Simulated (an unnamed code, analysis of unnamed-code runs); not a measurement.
# Li_i (8-fold void) (+1) in a 54-atom cell of LiBr (Fm-3m), part 2 of 2

Aim: the structure, spin and electronic states of Li_i (8-fold void) in LiBr (Fm-3m) with charge +1. The model is a cell of 54 host atoms with 1 Li put in.

unnamed code; plane-wave PAW DFT, PBE; relaxation and single points of a defect supercell at fixed charge in a uniform background.

So far: Set-up; Geometry, PBE.

## (3) Single point

Level of this step: plane-wave PAW DFT, PBE; single point of a charged defect supercell on the structure relaxed with PBE (unnamed code).

Defect states can disperse in a cell of this size, so the energy is taken again at a 2×2×2 shifted mesh, on the relaxed structure. This run also reports how far each state near the gap is spread.

The sampling is now a 2×2×2 shifted mesh.

File qp1.point/input.yaml:

```yaml
crystal:
  checkpoint: "../qp1.relax_smeared.run"
  host: checkpoint
total_charge: 1
basis:
  ecutwfc: 420
  xc_grid: 2
hamiltonian:
  xc: pbe
kpoints:
  mp_grid: { grid: [2, 2, 2], shift: [0.5, 0.5, 0.5] }
scf:
  occupations: { method: fermi_dirac, width: 0.01 }
  max_iter: 100
output:
  forces: true
  eigenvalues: true
  charged_corrections:
    epsilon: 3.56
    static_epsilon: 12.63
    defect_position: [0.916667, 0.25, 0.25]
  eigenstates: { localisation: true }
  populations: true
  band_densities: [{ bands: [v1, v1] }, { bands: [c1, c1] }]
  write_density: true
  write_potential: true
  volumetric_format: npy
checkpoint:
  read: "../qp1.relax_smeared.run"
  write: "../qp1.point.run"
  compress: false
  write_wavefunctions: false
  write_every: 100000
```

Launch:

```sh
$ dft run input.yaml --threads 4 --pin off --max-ram 7536MiB --backend cpu --events-out ev --progress --plain --runs-dir out
```

Numbers of over 12 decimals in the logs are rounded to 6 here.

The log of the run:

```text
[...]
crystal.checkpoint: the structure is that of <dir>, a `relax` run, at its step 5: its result, under pbe at a charge of 1 e; 55 atoms read, 0 with a starting moment; crystal.structure_sha256 for this input is
[...]
Crystal: 55 atoms, lattice volume = 1128.480 Å³
Basis set: ecut = 420 eV, 22123 PW (Γ), exchange–correlation on 160×160×160 points (8 copies of the dense FFT grid, shifted against one another)
Bands: 191, of which v1, the nominal top of the filled ones, is band 136 counted from 1 (135 counted from 0)
Symmetry: 1 space group operations
[...]
k-points: 4 of 8 (time reversal used)
[...]
SCF iter   1: F=—  HF=-80965.697044 eV  |F-HF|=—  |Δ(HF+E_count)|=         —  Δρ=1.46e-3  dr2=4.52e-2  ethr=8.85e-6  ⟨swp⟩=14.2  Hψ=8091  notcnv=0  defer=42
eigensolver tolerance schedule calibrated: the retry pair's looser diagonalisation under-reported the residual by θ = 0.47 (0.18/decade); [...]
[...]
SCF iter   2: F=—  HF=-80965.685702 eV  |F-HF|=—  |Δ(HF+E_count)|=   1.13e-2  Δρ=5.99e-4  dr2=7.68e-3  ethr=4.93e-6  ⟨swp⟩=2.0  Hψ=1319  notcnv=0  defer=196
[...]
SCF iter   6: F=-80965.686117 eV  HF=-80965.686117 eV  |F-HF|=1.42e-8  |Δ(HF+E_count)|=   3.42e-7  Δρ=8.45e-7  dr2=9.60e-9  ethr=1.09e-11  ⟨swp⟩=8.0  Hψ=4040  notcnv=0
SCF 1 converged in 6 iterations: F = -80965.686117 eV  dr2 = 9.60e-9
[...]
SCF converged after 6 iterations
Free energy (F): -80965.686117 eV
[...]
Internal energy: -80965.686117 eV  (E = F + TS)
E sigma→0 (E₀):  -80965.686117 eV
Fermi energy:    4.639160 eV
[...]
--- Forces (eV/Å), atoms counted from 1 ---
  atom   1  Li     0.00469554     0.00228087     0.00040059
  atom   2  Br    -0.01726946     0.02169969     0.02233849
  atom   3  Li     0.01756274    -0.01432519     0.01568149
  atom   4  Br     0.00030158     0.01544262     0.00190376
  [... 2 atoms left out ...]
  atom   7  Li     0.01711810     0.01529604    -0.01533087
  [... 1 atom left out ...]
  atom   9  Li    -0.01504663    -0.01415291    -0.01497954
  [... 28 atoms left out ...]
  atom  38  Br    -0.01697089    -0.02397440    -0.02205730
  [... 1 atom left out ...]
  atom  40  Br     0.01893299     0.02404638    -0.02058102
  [... 3 atoms left out ...]
  atom  44  Br     0.01988897    -0.02362679     0.01969292
  atom  45  Li    -0.01752519     0.01423921     0.01726669
  [... 9 atoms left out ...]
  atom  55  Li    -0.00091892     0.00069313    -0.00090851
  max |Σ_I F_I| component: 3.84e-6 eV/Å
--- Charged-cell corrections in eV (Makov–Payne, q = +1.000 e, ε = 3.560 of the electrons, 12.630 with the ions) ---
[...]
E_corr1          = +0.561065  (monopole, q²α_M/2εL)
  F Makov-Payne    = n/a  (the rows are of the electrons' constant alone; dft place-levels tells what screens the charge)
[...]
--- Band table (eV) ---
[...]
[... further k-points left out ...]
--- Löwdin populations: 55 sites ---
  site symbol       q [e]
     0     Li      2.3740
     1     Br      7.5347
     2     Li      2.3655
     3     Br      7.5475
  [... 2 atoms left out ...]
     6     Li      2.3655
  [... 1 atom left out ...]
     8     Li      2.3655
  [... 28 atoms left out ...]
    37     Br      7.5347
  [... 1 atom left out ...]
    39     Br      7.5347
  [... 3 atoms left out ...]
    43     Br      7.5348
    44     Li      2.3655
  [... 9 atoms left out ...]
    54     Li      2.4059
  spilling = 0.006541 (of n_electrons = 272.000000)
--- Band densities, each state counted as filled ---
  window                                       electrons  max residual (eV)  cut levels
  bands: [v1, v1]                               2.000000             1.4e-9           1
  bands: [c1, c1]                               2.000000             3.5e-4           0
```

Run time: 18 s. Hardware: 4 threads of AMD EPYC 9R45 (Zen 5), shared host; peak memory 3.9 GiB; 66 s of CPU time.

In the SCF lines HF is the Harris–Foulkes energy and dr2 the Hartree energy of the density residual, in eV; the loop may stop once dr2 is under the threshold and the program's other checks hold. Hψ counts applications of the Hamiltonian.

Under PBE at a 2×2×2 shifted mesh the largest force component on this structure is 0.02 eV/Å.

States next to the filling edge at the first k-point, on the run's own zero (eigenstates.tsv). The participation number counts the atoms that a state is spread over, of 55; bands count from 0.

| spin | band | energy (eV) | occupation | participation | largest share on | share |
| --- | --- | --- | --- | --- | --- | --- |
| both | 130 | 1.883 | 2.00 | 21.0 | Br10 | 0.11 |
| both | 131 | 1.885 | 2.00 | 27.5 | Br48 | 0.05 |
| both | 132 | 1.918 | 2.00 | 29.4 | Br20 | 0.06 |
| both | 133 | 1.918 | 2.00 | 29.6 | Br50 | 0.06 |
| both | 134 | 2.030 | 2.00 | 31.6 | Br54 | 0.05 |
| both | 135 | 2.031 | 2.00 | 31.5 | Br20 | 0.05 |
| both | 136 | 7.233 | 0.00 | 52.1 | Li9 | 0.03 |
| both | 137 | 7.749 | 0.00 | 51.4 | Li9 | 0.04 |
| both | 138 | 7.974 | 0.00 | 50.1 | Li9 | 0.03 |
| both | 139 | 8.060 | 0.00 | 30.9 | Li55 | 0.09 |
| both | 140 | 8.064 | 0.00 | 31.5 | Li55 | 0.08 |

Under PBE at the first k-point of a 2×2×2 shifted mesh, the highest filled state is spread over 32 of 55 atoms, and the lowest empty one, 5.20 eV above it, is spread over 52 of 55 atoms.

Löwdin populations of the atoms near the centre, and their excess over far atoms of the same element, which can also hold differences between inequivalent host sites (the log counts sites from 0):

| atom | distance from the centre (Å) | electrons | excess |
| --- | --- | --- | --- |
| Li55 | 0.00 | 2.406 | 0.033 |
| Br2 | 2.40 | 7.535 | -0.016 |
| Br44 | 2.40 | 7.535 | -0.016 |
| Br38 | 2.40 | 7.535 | -0.016 |
| Br40 | 2.40 | 7.535 | -0.016 |
| Li9 | 2.85 | 2.366 | -0.008 |
| Li7 | 2.85 | 2.366 | -0.008 |
| Li3 | 2.85 | 2.366 | -0.008 |

Smooth density of the highest filled band in the ac plane at fractional y = 0.250, through the centre, with atoms of Li within 0.45 Å of it.

Ten even steps from '0' (0.00 × 1e-2 Å⁻³) to '9' (1.70 × 1e-2 Å⁻³), each cell a mean:
```
000000000000000000000000000000000
000000000000000000000000100000000
012100000000132100000002331000000
013431000000257520000002565200000
012564210000148963100001379741000
001256421000014785210000136763100
000012321000001233210000001333100
000000000000000001000000000011000
000000000000000000000000000000000
001000000000010000000000000000000
012210000000122100000001221000000
013542000000145410000001354100000
002454210000135641000000256410000
000135421000012453100000023421000
000012221000000122100000001111000
000000000000000000000000000000000
000000000000000000000000000000000
000000000000111000000000000000000
001100000000233200000001221000000
012331000000257630000001343100000
001454200000137973100000256520000
000245420000013676310000124542000
000012211000000133210000001221100
000000000000000001100000000000000
```
Columns run along a (11.7 Å), rows up along c (11.7 Å). Atoms in or near the plane, at fractional coordinates: Li at (0.92, 0.25).

Smooth density of the lowest empty band in the ac plane at fractional y = 0.250, through the centre, with atoms of Li within 0.45 Å of it.

Ten steps, logarithmic in the rise over the least value, from '0' (0.21 × 1e-3 Å⁻³) to '9' (9.79 × 1e-3 Å⁻³), each cell a mean:
```
888877777777766655555566778777777
665566777766655555555555566777777
521334566665433223455431234566776
413665245665235641355530366535666
532677414565326775145653267752466
654356423565532565246666435651356
665533234555554222356777765332355
666665455566555544567778877655556
666666666666556666667778888777666
544556666665544556677777777777766
521234566665322235667665555567776
523664356665335642467763577646777
743677435666425775357775379863677
875356524566543565247888646873678
987632113566654211146899986544689
998876545566666554467899999876789
998887766666556666667889999977788
877777777765444566777777788878987
754445677765312235677765345677886
755776467776436643577764478657888
975798657787536775367876579965899
997467656788753565357888667863799
999743456788775211146788876533689
999876566787776543345677887766788
```
Columns run along a (11.7 Å), rows up along c (11.7 Å). Atoms in or near the plane, at fractional coordinates: Li at (0.92, 0.25).

Valence density in the ac plane at fractional y = 0.250, through the centre, with atoms of Li within 0.45 Å of it. It is the smooth field of the valence electrons, not physical close to the nuclei.

Values in e/Å³, 13 rows by 16 columns, each cell a mean:
```
0.1 0.1 0.1 0.0 0.0 0.1 0.1 0.1 0.0 0.0 0.0 0.1 0.1 0.0 0.0 0.0
0.1 0.4 0.4 0.1 0.0 0.1 0.3 0.5 0.2 0.0 0.1 0.2 0.5 0.3 0.1 0.0
0.1 0.5 0.8 0.4 0.1 0.1 0.3 0.8 0.6 0.1 0.0 0.2 0.7 0.8 0.3 0.1
0.1 0.1 0.3 0.3 0.1 0.1 0.1 0.3 0.4 0.2 0.1 0.1 0.2 0.4 0.2 0.1
0.1 0.1 0.1 0.1 0.0 0.0 0.1 0.1 0.1 0.0 0.0 0.1 0.1 0.1 0.1 0.0
0.1 0.3 0.2 0.1 0.0 0.1 0.2 0.2 0.1 0.0 0.1 0.2 0.3 0.1 0.0 0.0
0.1 0.6 0.8 0.3 0.1 0.1 0.4 0.8 0.5 0.1 0.0 0.3 0.8 0.7 0.2 0.0
0.1 0.2 0.5 0.4 0.1 0.1 0.1 0.5 0.5 0.2 0.0 0.1 0.3 0.6 0.3 0.1
0.0 0.0 0.1 0.1 0.1 0.0 0.1 0.1 0.1 0.1 0.0 0.0 0.1 0.1 0.2 0.1
0.1 0.2 0.1 0.0 0.0 0.1 0.2 0.1 0.0 0.0 0.0 0.1 0.2 0.2 3.6 1.3
0.2 0.5 0.6 0.2 0.0 0.1 0.4 0.7 0.3 0.1 0.1 0.3 0.6 0.5 0.4 0.5
0.1 0.4 0.7 0.5 0.1 0.1 0.2 0.7 0.6 0.2 0.0 0.1 0.5 0.7 0.3 0.1
0.0 0.1 0.2 0.2 0.1 0.0 0.1 0.1 0.2 0.1 0.1 0.1 0.1 0.2 0.2 0.1
```
Columns run along a (11.7 Å), rows up along c (11.7 Å). Atoms in or near the plane, at fractional coordinates: Li at (0.92, 0.25).

From the caveats of place-levels on the PBE run of this state at a 2×2×2 shifted mesh, each cut to its opening words:

- charge +1: it parts from the run at its places by a charge that spreads by about 2.9 Å along one vector (1.7 Å or more is wide), by its potential at epsilon 3.56, taken [...]
- charge +1: its displacements don't fall off away from the defect: farther atoms stand 0.028 Å off the host's places

## (4) Outcome

| Item | Value |
| --- | --- |
| charge | +1 |
| total moment | none, the run has no spin polarisation |
| energy gained in the first finished relaxation of this state as set up | 1.13 eV, from the start as set up |
| largest displacement from the places given at the start | 0.47 Å |
| neighbours of Li55 | Br 2.40, Br 2.40, Br 2.40, Br 2.40, Li 2.85, Li 2.85, Li 2.85, Li 2.85 Å |
| highest filled state at the first k-point | spread over 32 of 55 atoms |
| lowest empty state at the first k-point | 5.20 eV above it, spread over 52 of 55 atoms |

At charge +1 the cell relaxes by 1.13 eV from its start (a figure that depends in part on that start) in its first finished relaxation; after the last one (PBE) atoms stand up to 0.47 Å from the places given at the start; at the first k-point the highest filled state is spread over 32 of 55 atoms and the lowest empty one lies 5.20 eV above it. place-levels (PBE) holds charge +1 at 0 μB, and puts (+1/0) at 4.93 eV (with band filling) above the valence top, with a gap of 4.91 eV. The energy fell by 1.134 eV from the randomly displaced start; against the sites as typed, Li45 ends farthest off, by 0.47 Å, once the mean shift is taken out. Against a neutral run at the same places, place-levels reads the difference in charge as wide (2.92 Å where it is widest against the cell, wide from 1.65 Å); the carrier so read can be that of either run. What this leaves open: PBE makes the gap too small and tends to spread out bound carriers.

[Logs are printed without paths, hosts, clocks, repeated set-up lines and the standing remarks that a program may print on its own settings, such as how far it seeks lower states.]

[Hosts, paths, dates, database ids (printed as entryN), source tags and the programs' standing remarks are cut or masked in the printed files.]

[A defect's name tells the site on which it was built; relaxed atoms can leave that site.]

[For some hosts the program warned that the k-mesh of the response run may be too coarse for force constants and the static dielectric constant; such warnings are not shown here.]
